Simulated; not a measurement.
# Li on the K site in KF: levels by LDA and G0W0

Aim: see whether Li on the K site in KF puts levels into the gap, and how many-body corrections move them.

Method: LDA, HSE06 and G0W0 in a supercell, plane waves, PAW.

## 1. The starting structure

The cell holds 32 atoms: 1 Li, 15 K and 16 F. Its edges and angles: a = 9.256 Å, b = 9.256 Å, c = 9.256 Å, α = 109.5°, β = 109.5°, γ = 109.5°. It derives from KF. Nearest the centre at fractional (0.000, 0.000, 0.000): Li1 at 0.00 Å, F18 at 2.45 Å, F32 at 2.45 Å, F21 at 2.45 Å, F22 at 2.45 Å, F29 at 2.45 Å, F20 at 2.45 Å, K8 at 3.72 Å.

The structure was relaxed with LDA (ions only). The runs that relaxed it are not among those shown.

## 2. The perfect supercell: LDA

This step: DFT, LDA, plane waves, PAW; PAW set soft_1.

input.yaml reads:

```yaml
crystal:
  lattice:
    - [-5.3437, 5.3437, 5.3437]
    - [5.3437, -5.3437, 5.3437]
    - [5.3437, 5.3437, -5.3437]
  atoms:
    - { symbol: K, position: [0.0, 0.0, 0.0] }
    - { symbol: K, position: [0.25, 0.25, 0.5] }
    - { symbol: K, position: [0.5, 0.5, 0.0] }
    - { symbol: K, position: [0.75, 0.75, 0.5] }
    - { symbol: K, position: [0.25, 0.5, 0.25] }
    - { symbol: K, position: [0.5, 0.75, 0.75] }
    - { symbol: K, position: [0.75, 0.0, 0.25] }
    - { symbol: K, position: [0.0, 0.25, 0.75] }
    - { symbol: K, position: [0.5, 0.0, 0.5] }
    - { symbol: K, position: [0.75, 0.25, 0.0] }
    - { symbol: K, position: [0.0, 0.5, 0.5] }
    - { symbol: K, position: [0.25, 0.75, 0.0] }
    - { symbol: K, position: [0.75, 0.5, 0.75] }
    - { symbol: K, position: [0.0, 0.75, 0.25] }
    - { symbol: K, position: [0.25, 0.0, 0.75] }
    - { symbol: K, position: [0.5, 0.25, 0.25] }
    - { symbol: F, position: [0.5, 0.5, 0.5] }
    - { symbol: F, position: [0.75, 0.75, 0.0] }
    - { symbol: F, position: [0.0, 0.0, 0.5] }
    - { symbol: F, position: [0.25, 0.25, 0.0] }
    - { symbol: F, position: [0.75, 0.0, 0.75] }
    - { symbol: F, position: [0.0, 0.25, 0.25] }
    - { symbol: F, position: [0.25, 0.5, 0.75] }
    - { symbol: F, position: [0.5, 0.75, 0.25] }
    - { symbol: F, position: [0.0, 0.5, 0.0] }
    - { symbol: F, position: [0.25, 0.75, 0.5] }
    - { symbol: F, position: [0.5, 0.0, 0.0] }
    - { symbol: F, position: [0.75, 0.25, 0.5] }
    - { symbol: F, position: [0.25, 0.0, 0.25] }
    - { symbol: F, position: [0.5, 0.25, 0.75] }
    - { symbol: F, position: [0.75, 0.5, 0.25] }
    - { symbol: F, position: [0.0, 0.75, 0.75] }
kpoints:
  mp_grid: { grid: [2, 2, 2] }
hamiltonian:
  xc: lda
  pseudopotentials: { kind: paw, paw: { folder: soft_1 }, xc_functional: pbe }
scf:
  occupations: { method: fixed }
  n_extra_bands: 11
output:
  eigenvalues: true
```

Run with:

```
dft run input.yaml --threads 4 --pin off --max-ram 17510MiB --backend cpu --events-out ev --progress --plain --runs-dir out
```

Numbers of over 12 decimals in the logs are rounded to 6 here.

Output:

```text
scf.n_extra_bands = 11 over 128 filled bands (N_el = 256.0): the run solves 139 bands
Engine: dft, aarch64-unknown-linux-gnu
Pseudopotentials: kind: paw
Pseudopotential: K, paw, valence charge 9, recommended cutoff 420 eV (normal), soft_1/K.paw
Pseudopotential: F, paw, valence charge 7, recommended cutoff 420 eV (normal), soft_1/F.paw
Functional definition: SPW92
  exchange = slater_x
  correlation = pw_c
[...]
E_core_change = 5.932030  (= ΣΔE_core)
  E_smearing   = -0.000000  (= −TS)
  E_closure    = -0.000000  (closes the sum)
  Σ components = -36683.786904   (vs F -36683.786904, Δ=0.00e0)
--- Band table (eV) ---
  k-point 0: bands = [... 124 lower, 0.9447, 0.9997, 0.9997, 0.9997, 6.8054, 8.9261, 8.9261, 8.9261, ... 7 higher]
  k-point 1: bands = [... 124 lower, 0.9044, 0.9044, 0.9576, 0.9576, 7.8778, 7.8778, 9.3251, 9.3251, ... 7 higher]
  k-point 2: bands = [... 124 lower, 0.9517, 0.9517, 0.9517, 0.9517, 8.6334, 8.6334, 8.6334, 8.6334, ... 7 higher]
[key lines of the parts left out:]
SCF converged after 10 iterations
Free energy (F): -36683.786904 eV
Fermi energy:    0.999708 eV
```

Elapsed: 3.6 s, on 4 threads of Arm Neoverse V2, shared host; peak memory 1.3 GiB; 14 s of CPU time.

Numbers from this step:

- gap: 5.806 eV
- valence top at: k = Γ
- conduction bottom at: k = Γ
- least direct gap: 5.806 eV

In a supercell the zone is folded, so edges from different points of the primitive zone can meet at one k.

## 3. The perfect supercell: G0W0

Now the one-shot GW correction: screening in the RPA, then the self-energy of the levels asked for. This step takes PAW set soft_1 files.

This step: G0W0 on LDA, plane waves, PAW; PAW set soft_1.

Edit input.yaml of step 2 so:

```diff
@@ -45,4 +45,6 @@
   occupations: { method: fixed }
-  n_extra_bands: 11
-output:
-  eigenvalues: true
+gw:
+  n_empty_bands: 726
+  ecut_chi: 90.0
+  qp_bands: [v5, c5]
+  screening: { model: contour_deformation }
```

Output:

```text
[...]
Crystal: 32 atoms, lattice volume = 610.360 Å³
Basis set: ecut = 420 eV, 11993 PW (Γ)
Bands: 160, of which v1, the nominal top of the filled ones, is band 128 counted from 1 (127 counted from 0)
Symmetry: 768 space group operations
[...]
k-points: 3 of 8
[...]
0   131      8.9261    -3.7905    -3.0902    -9.1899  0.8879    11.2706    11.2352  root
[...]
2   130      8.6334    -5.9364    -3.0196   -10.8885  0.8806    10.5903    10.5658  root
     2   131      8.6334    -5.9364    -3.0196   -10.8885  0.8806    10.5903    10.5658  root
     2   132      8.6334    -5.9364    -3.0196   -10.8885  0.8806    10.5903    10.5658  root
     2   133      8.6334    -5.9364    -3.0196   -10.8885  0.8806    10.5903    10.5658  root
[key lines of the parts left out:]
SCF converged after 10 iterations
Free energy (F): -36683.786904 eV
Fermi energy:    0.999709 eV
```

Run time: 6.5 min. Hardware: 4 threads; peak memory 7 GiB.

This step gave:

- bands summed: 854
- RPA ε∞ on this mesh (eigenvalues): 1.960, 1.960, 1.960
- plane waves in the screening matrix: 1205
- G0W0 gap on the mesh: 9.512 eV
- k of the valence top: 0, 0, 0
- k of the conduction bottom: 0, 0, 0
- starting gap on the mesh: 5.806 eV
- least direct G0W0 gap on the computed points: 9.512 eV

The gap on the mesh goes from 5.81 eV to 9.51 eV, a correction of +3.71 eV. Between the two edge states, bare exchange in place of the xc potential would open the gap by 12.33 eV, and correlation takes back 8.62 eV.

## 4. The perfect supercell: HSE06

The screened hybrid is the usual rung above semilocal functionals: a quarter of exact exchange, cut off beyond a few ångström.

This step: DFT, HSE06, plane waves, PAW; PAW set soft_1.

Edit input.yaml of step 3 so:

```diff
@@ -41,10 +41,8 @@
 hamiltonian:
-  xc: lda
-  pseudopotentials: { kind: paw, paw: { folder: soft_1 }, xc_functional: pbe }
+  xc: hse06
+  pseudopotentials: { kind: paw, paw: { folder: soft_1 } }
 scf:
   occupations: { method: fixed }
-gw:
-  n_empty_bands: 726
-  ecut_chi: 90.0
-  qp_bands: [v5, c5]
-  screening: { model: contour_deformation }
+  n_extra_bands: 7
+output:
+  eigenvalues: true
```

Output:

```text
[...]
davidson cushion auto → on  (no smearing: the cushion is to keep the highest requested band from converging to the state above it; pin scf.eigensolver.cushion to override)
Crystal: 32 atoms, lattice volume = 610.360 Å³
Basis set: ecut = 420 eV, 11993 PW (Γ)
Bands: 135, of which v1, the nominal top of the filled ones, is band 128 counted from 1 (127 counted from 0)
Symmetry: 768 space group operations
[...]
k-points: 3 of 8
[...]
Free energy (F): -37591.898141 eV
Frozen-core exchange: fock
[...]
Internal energy: -37591.898141 eV  (E = F + TS)
E sigma→0 (E₀):  -37591.898141 eV
Fermi energy:    -0.139935 eV
[...]
--- Band table (eV) ---
  k-point 0: bands = [... 124 lower, -0.1913, -0.1399, -0.1399, -0.1399, 8.0423, 10.1911, 10.1911, 10.1911, ... 3 higher]
  k-point 1: bands = [... 124 lower, -0.2257, -0.2257, -0.1776, -0.1776, 9.1154, 9.1154, 10.5992, 10.5992, ... 3 higher]
  k-point 2: bands = [... 124 lower, -0.1841, -0.1841, -0.1841, -0.1841, 9.9013, 9.9013, 9.9013, 9.9013, ... 3 higher]
```

It took 74 s on 4 threads; peak memory 5.1 GiB; 4.6 min of CPU time.

This step gave:

```yaml
gap: 8.182 eV
valence_top_at: k = Γ
conduction_bottom_at: k = Γ
least_direct_gap: 8.182 eV
```

The gap stands +2.38 eV against LDA.

## 5. Is the closed shell lowest? The triplet at this geometry

This step: DFT, LDA, plane waves, PAW; PAW set soft_1.

input.yaml reads:

```yaml
crystal:
  lattice:
    - [-5.3437, 5.3437, 5.3437]
    - [5.3437, -5.3437, 5.3437]
    - [5.3437, 5.3437, -5.3437]
  atoms:
    - { symbol: Li, position: [0.0, 0.0, 0.0] }
    - { symbol: K, position: [0.2458034982, 0.2458034982, 0.4916069965] }
    - { symbol: K, position: [0.5, 0.5, 0.0] }
    - { symbol: K, position: [0.7541965018, 0.7541965018, 0.5083930035] }
    - { symbol: K, position: [0.2458034982, 0.4916069965, 0.2458034982] }
    - { symbol: K, position: [0.5083930035, 0.7541965018, 0.7541965018] }
    - { symbol: K, position: [0.7541965018, 0.0, 0.2458034982] }
    - { symbol: K, position: [0.0, 0.2458034982, 0.7541965018] }
    - { symbol: K, position: [0.5, 0.0, 0.5] }
    - { symbol: K, position: [0.7541965018, 0.2458034982, 0.0] }
    - { symbol: K, position: [0.0, 0.5, 0.5] }
    - { symbol: K, position: [0.2458034982, 0.7541965018, 0.0] }
    - { symbol: K, position: [0.7541965018, 0.5083930035, 0.7541965018] }
    - { symbol: K, position: [0.0, 0.7541965018, 0.2458034982] }
    - { symbol: K, position: [0.2458034982, 0.0, 0.7541965018] }
    - { symbol: K, position: [0.4916069965, 0.2458034982, 0.2458034982] }
    - { symbol: F, position: [0.5, 0.5, 0.5] }
    - { symbol: F, position: [0.7708678744, 0.7708678744, 0.0] }
    - { symbol: F, position: [0.0, 0.0, 0.5] }
    - { symbol: F, position: [0.2291321256, 0.2291321256, 0.0] }
    - { symbol: F, position: [0.7708678744, 0.0, 0.7708678744] }
    - { symbol: F, position: [0.0, 0.2291321256, 0.2291321256] }
    - { symbol: F, position: [0.25, 0.5, 0.75] }
    - { symbol: F, position: [0.5, 0.75, 0.25] }
    - { symbol: F, position: [0.0, 0.5, 0.0] }
    - { symbol: F, position: [0.25, 0.75, 0.5] }
    - { symbol: F, position: [0.5, 0.0, 0.0] }
    - { symbol: F, position: [0.75, 0.25, 0.5] }
    - { symbol: F, position: [0.2291321256, 0.0, 0.2291321256] }
    - { symbol: F, position: [0.5, 0.25, 0.75] }
    - { symbol: F, position: [0.75, 0.5, 0.25] }
    - { symbol: F, position: [0.0, 0.7708678744, 0.7708678744] }
kpoints:
  mp_grid: { grid: [2, 2, 2] }
hamiltonian:
  xc: lda
  pseudopotentials: { kind: paw, paw: { folder: soft_1 }, xc_functional: pbe }
scf:
  occupations: { method: fermi_dirac, width: 0.01 }
  n_extra_bands: 14
output:
  eigenvalues: true
magnetization:
  spin_polarized: true
  initial_magnetization: 2.0
  spin_locking: { lock_magnetization: hard }
```

Output:

```text
Warning: the band count 140 (scf.n_extra_bands) hosts the net moment |M| = 2.0000 μB (N_el = 250) but caps the reachable moment at 2·n_bands − N_el = 30.0000 μB, below the 158 bands that the automatic rule leaves for it — a moment growing past the seed, or the majority channel's smearing tail, pins there with fewer empty majority states than that count leaves; raise or omit scf.n_extra_bands unless the cap is intended
[...]
k-point 0 ↑: bands = [... 121 lower, 0.4326, 0.4850, 0.4850, 0.4850, 6.2959, 8.5986, 8.5986, 8.5986, ... 11 higher]
  k-point 1 ↑: bands = [... 121 lower, 0.4046, 0.4048, 0.4420, 0.4473, 7.2977, 7.3688, 8.5782, 8.7912, ... 11 higher]
  k-point 2 ↑: bands = [... 121 lower, 0.4408, 0.4496, 0.4496, 0.4496, 8.0165, 8.0375, 8.0375, 8.1574, ... 11 higher]
  k-point 2 ↓: bands = [... 121 lower, 0.5441, 0.5599, 0.5599, 0.5599, 8.1086, 8.1560, 8.1560, 8.2590, ... 11 higher]
[key lines of the parts left out:]
SCF converged after 17 iterations
Magnetization: 2.0000 μB (126.0000 up, 124.0000 down)
Free energy (F): -35381.584708 eV
Fermi energy:    3.958220 (↑ 7.352999, ↓ 0.563441) eV
```

The job ended after 12 s (4 threads; peak memory 1.7 GiB; 47 s of CPU time).

## 6. The defect cell: LDA

Edit input.yaml of step 5 so:

```diff
@@ -44,9 +44,17 @@
 scf:
-  occupations: { method: fermi_dirac, width: 0.01 }
-  n_extra_bands: 14
+  occupations: { method: fixed }
+  n_extra_bands: 11
 output:
   eigenvalues: true
-magnetization:
-  spin_polarized: true
-  initial_magnetization: 2.0
-  spin_locking: { lock_magnetization: hard }
+  band_densities:
+    - { bands: [v5, v5] }
+    - { bands: [v4, v4] }
+    - { bands: [v3, v3] }
+    - { bands: [v2, v2] }
+    - { bands: [v1, v1] }
+    - { bands: [c1, c1] }
+    - { bands: [c2, c2] }
+    - { bands: [c3, c3] }
+    - { bands: [c4, c4] }
+    - { bands: [c5, c5] }
+  volumetric_format: npy
```

Output:

```text
[...]
Crystal: 32 atoms, lattice volume = 610.360 Å³
Basis set: ecut = 420 eV, 11993 PW (Γ)
Bands: 136, of which v1, the nominal top of the filled ones, is band 125 counted from 1 (124 counted from 0)
Symmetry: 48 space group operations
[...]
k-points: 3 of 8
[...]
SCF iter   1: F=—  HF=-35445.443273 eV  |F-HF|=—  |Δ(HF+E_count)|=         —  Δρ=2.17e-1  dr2=2.56e2  ethr=3.10e-3  ⟨swp⟩=4.7  Hψ=1379  notcnv=0  defer=19
[...]
SCF iter  12: F=-35388.153342 eV  HF=-35388.153342 eV  |F-HF|=2.48e-9  |Δ(HF+E_count)|=   2.73e-8  Δρ=1.12e-6  dr2=1.03e-8  ethr=4.00e-11  ⟨swp⟩=11.3  Hψ=1727  notcnv=0
SCF 1 converged in 12 iterations: F = -35388.153342 eV  dr2 = 1.03e-8
[...]
SCF converged after 12 iterations
Free energy (F): -35388.153342 eV
[...]
Internal energy: -35388.153342 eV  (E = F + TS)
E sigma→0 (E₀):  -35388.153342 eV
Fermi energy:    0.754128 eV
[...]
--- Band table (eV) ---
  k-point 0: bands = [... 121 lower, 0.7056, 0.7541, 0.7541, 0.7541, 6.3958, 8.6587, 8.6587, 8.6587, ... 7 higher]
  k-point 1: bands = [... 121 lower, 0.6703, 0.6770, 0.7029, 0.7215, 7.3998, 7.4837, 8.6788, 8.9031, ... 7 higher]
  k-point 2: bands = [... 121 lower, 0.7056, 0.7217, 0.7217, 0.7217, 8.1254, 8.1254, 8.1398, 8.2683, ... 7 higher]
--- Band densities, each state counted as filled ---
  window                                       electrons  max residual (eV)  cut levels
  bands: [v5, v5]                               2.000000             5.9e-6           2
  bands: [v4, v4]                               2.000000             6.6e-6           2
  bands: [v3, v3]                               2.000000             6.5e-6           2
  bands: [v2, v2]                               2.000000             6.6e-6           2
  bands: [v1, v1]                               2.000000             6.5e-6           2
  bands: [c1, c1]                               2.000000             6.4e-7           1
  bands: [c2, c2]                               2.000000             2.3e-6           2
  bands: [c3, c3]                               2.000000             2.3e-6           1
  bands: [c4, c4]                               2.000000             2.3e-6           2
  bands: [c5, c5]                               2.000000             6.4e-7           2
```

Elapsed: 9 s, on 4 threads; peak memory 1.4 GiB.

Reading the cycles: dr2 is the Hartree energy of the density residual (eV), the measure of convergence; HF is the Harris–Foulkes estimate of the energy, which meets the free energy F at convergence.

Numbers from this step:

* highest filled to lowest empty level: 5.642 eV
* highest filled level at: k = Γ
* lowest empty level at: k = Γ
* least direct gap: 5.642 eV

Levels on the run's own zero; densities are means over the k mesh. Frontier bands, by row:

```csv
band,lowest (eV),highest (eV),share of its density within 3 A of the centre,share of the cell's volume,participation ratio
v5,0.6371,0.7056,0.7413,0.1848,0.0171
v4,0.6703,0.7056,0.6307,0.1848,0.0302
v3,0.677,0.7541,0.5367,0.1848,0.0363
v2,0.7029,0.7541,0.3666,0.1848,0.0457
v1,0.7215,0.7541,0.4848,0.1848,0.0436
c1,6.396,8.125,0.1095,0.1848,0.547
c2,7.484,8.659,0.1817,0.1848,0.6312
c3,8.14,8.679,0.1401,0.1848,0.4518
c4,8.268,8.903,0.0595,0.1848,0.5285
c5,8.268,9.155,0.1547,0.1848,0.5043
```

Band density in the ac plane at fractional y = 0.000, through the centre, with atoms of Li and K and F within 0.45 Å of it.

Ten steps, logarithmic in the rise over the least value, from '_' (0.00 Å⁻³) to '@' (0.54 Å⁻³), each cell a mean:
```
____________________________________________________
__________________________________________......____
______________________________________..::----::____
______________________________________::****++::..__
__________________________________..--++@@@@++::____
________________________________..--**@@@@##--..____
________________________________..==**%%**::..______
________________________________..--==++--..________
________________________________....::::..__________
____________________________________________________
__________________________....______________________
____________________________..______________________
______________________....__________________________
________________________..__________________________
____________........________________________________
__________..::----::________________________________
__________--****++::..______________________________
______..--++@@@@++::________________________________
____..--**@@@@**--..________________________________
____..==##@@**::..__________________________________
____..--====::..____________________________________
____....::....______________________________________
____________________________________________________
____________________________________________________
```
Columns run along a (9.3 Å), rows up along c (9.3 Å). Atoms in or near the plane, at fractional coordinates: Li at (0.00, 0.00), K at (0.75, 0.25), K at (0.50, 0.50), K at (0.25, 0.75), F at (0.00, 0.50), F at (0.77, 0.77), F at (0.50, 0.00), F at (0.23, 0.23).

Band density in the ac plane at fractional y = 0.000, through the centre, with atoms of Li and K and F within 0.45 Å of it.

Ten steps, logarithmic in the rise over the least value, from '_' (0.00 Å⁻³) to '@' (0.35 Å⁻³), each cell a mean:
```
____________________________________________________
____________________________________________________
____________________________________....::..________
__________________________________..::==++--..______
____________..____________________::++%%%%++--..____
__________..______________________::++%%@@##==..____
______________..__________________..::++##++--..____
____________________________________..----::..______
______________________________________....__________
____________________________________________________
____________________________________________________
____________________________________________________
____________________________________________________
____________________________________________________
____________________________________________________
________..::::..____________________________________
______..::++++--..__________________________________
______::++%%%%++--..________________....____________
______::++%%@@##==..____________________..__________
______..--++##++::..________________________________
________..----::..__________________________________
__________....______________________________________
____________________________________________________
____________________________________________________
```
Columns run along a (9.3 Å), rows up along c (9.3 Å). Atoms in or near the plane, at fractional coordinates: Li at (0.00, 0.00), K at (0.75, 0.25), K at (0.50, 0.50), K at (0.25, 0.75), F at (0.00, 0.50), F at (0.77, 0.77), F at (0.50, 0.00), F at (0.23, 0.23).

The triplet lies +6.57 eV from this closed shell.

(Continued in part 2 of 2.)

[Paths, hosts, dates, memory and timing lines, banners, echoed tables and standing remarks are left out of the program output.]

[Logs are printed without paths, hosts, clocks, repeated set-up lines and the standing remarks that a program may print on its own settings, such as how far it seeks lower states.]

[Runs of the session that timed out or met a known fault of the program may be left out.]

[Cells called generated may have been cut or substituted from an entry of the Crystallography Open Database or the Materials Project.]

[Hosts, paths, dates, database ids (printed as entryN), source tags and the programs' standing remarks are cut or masked in the printed files.]
